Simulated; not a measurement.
# LiAu (Pm-3m): from the cell to its phonons, part 2 of 2

How does LiAu (Pm-3m) vibrate, and is this structure a minimum?

DFT PBEsol, scalar-relativistic, plane waves, PAW.

So far. Step 3 (Tight relaxation): The forces vanish by symmetry and the pressure is 0.004 GPa, within the tolerances set. The cell now holds 14.29 Å³/atom. Step 4 (Linear response at the zone centre): Before it was imposed, the acoustic sum rule was missed by 1.6e-4 eV/Å². Small misses are needed for a sound result but don't prove that mesh and cutoff are converged. The lowest optical mode is real, 358 cm⁻¹. The relaxed cell has a = 3.058 Å (conventional setting).

**5. Phonons on a q mesh**

Stability and thermal properties need the whole zone. Linear response on a 4×4×4 q mesh gives force constants as far as a supercell of that size would.

The input, input.yaml:

```yaml
crystal:
  lattice:
    - [3.0576134474, 0.0, 0.0]
    - [0.0, 3.0576134474, 0.0]
    - [0.0, 0.0, 3.0576134474]
  atoms:
    - { symbol: Li, position: [0.0, 0.0, 0.0] }
    - { symbol: Au, position: [0.5, 0.5, 0.5] }
kpoints:
  mp_grid: { grid: [12, 12, 12] }
hamiltonian:
  xc: pbesol
scf:
  occupations: { method: methfessel_paxton, width: 0.15 }
output:
  eigenvalues: true
phonons:
  method: dfpt
  qmesh: [4, 4, 4]
  temperatures: { t_max: 1000, t_step: 50 }
  qpath:
    path:
      - [[0.0, 0.0, 0.0], [0.0, 0.5, 0.0], [0.5, 0.5, 0.0], [0.0, 0.0, 0.0], [0.5, 0.5, 0.5], [0.0, 0.5, 0.0]]
      - [[0.5, 0.5, 0.5], [0.5, 0.5, 0.0]]
    npoints: 10
```

Command:

```console
> dft run input.yaml --threads 4 --pin off --max-ram 7168MiB --backend cpu --events-out ev --progress --plain --runs-dir out
```

Numbers of over 12 decimals in the logs are rounded to 6 here.

What it wrote:

```text
[...]
Crystal: 2 atoms, lattice volume = 28.586 Å³
Basis set: ecut = 420 eV, 587 PW (Γ), exchange–correlation on 48×48×48 points (8 copies of the dense FFT grid, shifted against one another)
Bands: 15, of which v1, the nominal top of the filled ones, is band 11 counted from 1 (10 counted from 0)
Symmetry: 48 space group operations
k-points: 84 of 1728
[...]
SCF iter   1: F=—  HF=-13211.105893 eV  |F-HF|=—  |Δ(HF+E_count)|=         —  Δρ=5.03e-3  dr2=6.83e-3  ethr=1.77e-3  ⟨swp⟩=4.3  Hψ=5638  notcnv=0
[...]
SCF iter   7: F=-13211.103670 eV  HF=-13211.103670 eV  |F-HF|=3.64e-12  |Δ(HF+E_count)|=  2.18e-11  S|Δr|=    0.00e0  Δρ=1.93e-7  dr2=2.05e-12  ethr=1.00e-12  ⟨swp⟩=4.3  Hψ=5967  notcnv=0
SCF 1 converged in 7 iterations: F = -13211.103670 eV  dr2 = 2.05e-12
[...]
SCF iter   1: F=—  HF=-13211.103671 eV  |F-HF|=—  |Δ(HF+E_count)|=         —  Δρ=1.91e-7  dr2=2.42e-12  ethr=3.95e-9  ⟨swp⟩=4.2  Hψ=9819  notcnv=0
eigensolver tolerance schedule: the retry pair's looser diagonalisation over-reported the residual by 359475.69 of it (diagonalisation noise at 0.85 of the residual, at the tolerance the schedule requests for it); recorded, not acted on — ethr = c·dr2/N_el stays at c = 1.0e-1
[...]
SCF iter   2: F=-13211.103670 eV  HF=-13211.103670 eV  |F-HF|=5.46e-12  |Δ(HF+E_count)|=   2.68e-7  S|Δr|=    0.00e0  Δρ=1.07e-7  dr2=1.03e-12  ethr=1.00e-12  ⟨swp⟩=5.4  Hψ=4749  notcnv=0
SCF 2 converged in 2 iterations: F = -13211.103670 eV  dr2 = 1.03e-12
phonons: the bands overlap, so this run is a metal and interpolates without the dipole-dipole term. If the crystal is really an insulator or semiconductor, its LO-TO splitting is missing
NSCF: frozen V_eff on 84 k-points
[...]
DFPT response loops at q = (0, 0, 0) (fractional): preconditioner auto → Kerker (q_TF=auto, 2.612 Å⁻¹) (partly filled bands, converged f_vac=0.000); β = 1.00, the filter's whole step (`scf.mixing.beta` (0.50) is not read by the response loops under this deck's `scf.mixing.preconditioner`; to damp them name `kerker` or `kerker_dos`, under which they read `scf.mixing.beta`, and type it under 1.00, their step now; both keys bind the ground state too); Broyden in place of MSR1
[...]
SCF converged after 7 iterations
[...]
Free energy (F): -13211.103670 eV
[...]
Internal energy: -13211.104375 eV  (E = F + TS)
E sigma→0 (E₀):  -13211.103847 eV
Entropy (-TS):   0.000705 eV (0.352 meV/atom)
Fermi energy:    13.268812 eV
[...]
--- Band table (eV; the first three rows and the last of 84) ---
  k-point 0: bands = [... 7 lower, 7.7489, 10.2126, 10.2126, 10.2126, 20.4232, 20.4232, 20.4232, 27.0514]
  k-point 1: bands = [... 7 lower, 7.8230, 10.1374, 10.1374, 10.2188, 19.8176, 20.6302, 20.6302, 26.8748]
  k-point 2: bands = [... 7 lower, 8.0714, 9.9408, 9.9408, 10.2356, 18.4466, 21.2216, 21.2216, 26.4148]
  k-point 83: bands = [... 7 lower, 7.7477, 11.0850, 11.0850, 17.7494, 17.7494, 17.7494, 18.9350, 21.5102]
--- Phonons (Γ-DFPT): 2 representative perturbations + reference (Σ response iterations 7) ---
  ASR residual: 1.596e-4 → 0.000e0 eV/Å²; symmetrization residual: 1.663e-7 eV/Å²
  ASR residual per site (eV/Å²): 2.80e-7 1.60e-4
  Γ frequencies (cm⁻¹): 0.00 0.00 0.00 358.43 358.43 358.43
--- Phonons (arbitrary-q DFPT): 10 irreducible q on the 4×4×4 mesh ---
  q = [0.0000, 0.0000, 0.0000] (star 1, of the zone-centre solve; hermiticity 1.05e-7, symmetrization 1.23e-12): -0.00 0.00 0.00 358.43 358.43 358.43
  q = [0.0000, 0.0000, 0.2500] (star 6, 4 solved perturbations in 1848 linear systems a pass and spin channel, the states on 588 of 1728 k-point pairs; hermiticity 3.41e-7, symmetrization 1.84e-12): 51.15 51.15 61.70 359.04 359.04 390.42
[...]
q = [0.0000, 0.2500, -0.5000] (star 12, 6 solved perturbations on 588 of 1728 k-point pairs; hermiticity 2.06e-7, symmetrization 6.71e-14): 57.46 69.53 78.67 354.05 373.01 401.03
[...]
sum rule: each row above includes the acoustic sum rule's correction from the zone centre's row sums; it moved no ω² by more than (0.47 cm⁻¹)²
  mesh force constants: q→R imaginary residual 3.13e-18; ASR residual 1.596e-4 → 0.000e0 eV/Å²; symmetrization residual 4.885e-15 eV/Å²
  interpolated dispersion: 62 rows × 6 modes
  density of states and harmonic sums: on the 20×20×20 q-mesh, interpolated from the force constants of a 4×4×4 supercell (no non-analytic term)
  largest difference from the sums on the solved wave vectors: F 1.28e-2 eV, S 1.66e-5 and C_V 3.75e-6 eV/K
  zero-point energy: 0.082335 eV/cell   skipped modes (ω ≤ 0): 5, of them read as no rigid motion or as one in doubt: 2 (3.000e-3 modes/cell left out, lowest -3.13 cm⁻¹)   left out of the sums: 5.62e-4 of the cell's modes: C_V's classical limit lies that fraction below 3 k_B per atom; for a crystal, a wire or a layer, F and S can be off by more, and a phonons.interpolated_qmesh denser along its periods is the remedy for the sampling
```

Wall time 7.6 min (4 threads of Arm Neoverse N1, shared host); peak memory 1.2 GiB; 22 min of CPU time.

This step gave:

```yaml
sum_rule_residual_before_enforcement: 1.60e-4 eV/Å²
lowest_frequency_on_the_path: -3.135 cm⁻¹
highest_frequency_on_the_path_or_at_a_solved_wavevector: 435.4 cm⁻¹
lowest_mode_on_the_q_mesh_acoustic_modes_at_gamma_apart: 25.57 cm⁻¹
```

Frequencies (cm⁻¹) solved at each irreducible wavevector; negative means imaginary. Frequencies by wavevector, by row:

```csv
q in reciprocal lattice units,star,mode 1,mode 2,mode 3,mode 4,mode 5,mode 6
0 0 0,1,0,0,0,358.4,358.4,358.4
0 0 0.25,6,51.1,51.1,61.7,359,359,390.4
0 0 -0.5,3,74.5,74.5,89.7,360.9,360.9,435.4
0 0.25 0.25,12,25.6,64.2,75.8,353.5,369.5,390.8
0 0.25 -0.5,12,57.5,69.5,78.7,354.1,373,401
0 -0.5 -0.5,3,50.1,50.1,84,328.2,383,383
0.25 0.25 0.25,8,56.8,56.8,75.7,376.8,378.6,378.6
0.25 0.25 -0.5,12,64.8,70.7,72.1,369.3,387.2,396.4
0.25 -0.5 -0.5,6,73,73,79.1,382.1,400.1,400.1
-0.5 -0.5 -0.5,1,84.4,84.4,84.4,414.2,414.2,414.2
```

Interpolated from a 4×4×4 q mesh. The phonon branches at the labelled points (cm⁻¹):

```csv
point,branch 1,branch 2,branch 3,branch 4,branch 5,branch 6
Γ,0,0,0,358,358,358
halfway,51,51,62,359,359,390
X,74,74,90,361,361,435
halfway,58,70,79,354,373,401
M,50,50,84,328,383,383
halfway,26,64,76,354,370,391
Γ,0,0,0,358,358,358
halfway,57,57,76,377,379,379
R,84,84,84,414,414,414
halfway,65,71,72,369,387,396
X,74,74,90,361,361,435
jump to R,84,84,84,414,414,414
halfway,73,73,79,382,400,400
M,50,50,84,328,383,383
```

The phonon branches as a text plot (rows in cm⁻¹):

```
    426 |      ****                                    ***
    408 |    **    *                        *******  **   ****
    390 |   *       ***********          ***      ***       *****
    371 | **      ****   ********   *******        ******
    353 |************     ***********                 ****    *
    335 |            *****                                     **
    317 |
    298 |
    280 |
    262 |
    244 |
    225 |
    207 |
    189 |
    170 |
    152 |
    134 |
    116 |
     97 |      ***                                       *
     79 |    ******************      ****************************
     61 |   ***   ***** ***  ***    *   ***        ****       ***
     43 |  **        ******    **    ***
     24 | **               **** ** **
      6 |*                     *****
         Γ      X      M          Γ            R        X|R     M
```

The phonon density of states has structure finer than the step of the table below, so its rows give means over 20 cm⁻¹, whole bins alone (the curve runs from -2.5 to 438 cm⁻¹). Peaks (cm⁻¹: height): 77.5: 0.120, 357.5: 0.0784, 392.5: 0.0698.

Tetrahedra on a 20×20×20 mesh, mean over bins of 5 cm-1. Interpolated from a 4×4×4 q mesh. Table of phonon density of states by wavenumber; means over each step:

```csv
wavenumber (cm⁻¹),phonon density of states (1/cm⁻¹/cell)
20,0.00493
40,0.0188
60,0.0590
80,0.0667
100,1.9e-4
120,0
140,0
160,0
180,0
200,0
220,0
240,0
260,0
280,0
300,0
320,1.1e-4
340,0.00505
360,0.0533
380,0.0458
400,0.0395
420,0.00584
```

The partial phonon density of states has structure finer than the step of the table below, so its rows give means over 10 cm⁻¹, whole bins alone (the curve runs from -13.2 to 458 cm⁻¹). Peaks (cm⁻¹: height): Au 75.6: 0.115; Li 360.0: 0.0765, 392.6: 0.0605.

Phonopy on the run's constants, 19x19x19 mesh, Gaussian sigma 3.4 cm-1. Interpolated from a 4×4×4 q mesh. Partial phonon density of states against wavenumber; means over each step; values in 1/cm⁻¹/cell:

```csv
wavenumber (cm⁻¹),Au,Li
0,3.4e-4,1.0e-5
10,0.00188,6.1e-5
20,0.00463,1.5e-4
30,0.00921,2.7e-4
40,0.0172,4.5e-4
50,0.0330,7.5e-4
60,0.0544,8.8e-4
70,0.0967,8.4e-4
80,0.0725,2.8e-4
90,0.00629,1.3e-5
100,4.4e-5,0
110,0,0
120,0,0
130,0,0
140,0,0
150,0,0
160,0,0
170,0,0
180,0,0
190,0,0
200,0,0
210,0,0
220,0,0
230,0,0
240,0,0
250,0,0
260,0,0
270,0,0
280,0,0
290,0,0
300,0,0
310,0,0
320,0,3.9e-5
330,0,0.00116
340,4.3e-6,0.00441
350,1.6e-4,0.0198
360,9.0e-4,0.0641
370,7.7e-4,0.0481
380,7.1e-4,0.0430
390,7.1e-4,0.0544
400,3.6e-4,0.0384
410,8.2e-5,0.0157
420,1.9e-5,0.00502
430,1.7e-6,0.00185
440,0,1.9e-4
450,0,4.5e-7
```

Second derivatives of the energy by pair, one row for each kind of neighbour of each atom listed. Each entry sums the pair over the periodic images of the supercell that the q mesh stands for, and in a polar crystal it holds the long-range dipole part too. Force constants by pair, by row:

```csv
atom,neighbour,distance (Å),third of the trace (eV/Å²),along the pair's line (eV/Å²)
Li1,itself,0,3.616,–
Li1,Au,2.648,-0.3782,-1.271
Li1,Li,3.058,-0.0577,-0.2136
Li1,Li,4.324,0.013,-0.0031
Li1,Au,5.07,-0.0065,-0.0242
Li1,Li,5.296,-0.0425,-0.101
Li1,Li,6.115,0.006,-0.0066
Li1,Au,6.664,9.00e-4,0.0039
Li1,Li,6.837,0.0049,0.0061
Au2,itself,0,4.41,–
Au2,Li,2.648,-0.3782,-1.271
Au2,Au,3.058,-0.1812,-0.3769
Au2,Au,4.324,-0.0465,-0.1665
Au2,Li,5.07,-0.0065,-0.0242
Au2,Au,5.296,0.0032,0.0198
Au2,Au,6.115,0.1131,0.3338
Au2,Li,6.664,9.00e-4,0.0039
Au2,Au,6.837,0.0042,8.00e-4
```

Symmetry leaves 10 wavevectors to solve. The lowest mode among them, the acoustic zeros apart, lies at q = (0, 0.25, 0.25) and is real, 25.6 cm⁻¹.

**6. Outcome**

```json
{
  "space group after relaxation (within 0.01 Å)": "Pm-3m",
  "volume per atom": "14.3 Å³",
  "electronic character": "no gap on this mesh",
  "highest optical mode at the zone centre (no LO-TO term)": "358 cm⁻¹",
  "lowest optical zone-centre mode": "358 cm⁻¹",
  "lowest mode on the q mesh (acoustic modes at Γ apart)": "25.6 cm⁻¹",
  "highest frequency on the path or at a solved wavevector": "435 cm⁻¹",
  "imaginary modes on the 4×4×4 q mesh": "none"
}
```

No mode is imaginary at the 10 irreducible wavevectors solved, but between them the interpolated path dips to 3.1i cm⁻¹, so stability is not settled. The optical modes at Γ form one degenerate level at 358 cm⁻¹. The highest mode in this list at Γ, 358.4 cm⁻¹, is mostly motion of Li (97 % of the kinetic energy). With no gap, or one that is small against the smearing, the frequencies hang on the k mesh and the smearing, most of all near Kohn anomalies. Spin-orbit coupling is left out, which can matter for the heavy elements here. A phonon run warned that its eigensolver left some bands unconverged in a pass. These are harmonic frequencies at zero temperature: anharmonic shifts, linewidths and thermal expansion are left out.

[Logs are printed without paths, hosts, clocks, repeated set-up lines and the standing remarks that a program may print on its own settings, such as how far it seeks lower states.]

[Hosts, paths, dates, database ids (printed as entryN), source tags and the programs' standing remarks are cut or masked in the printed files.]
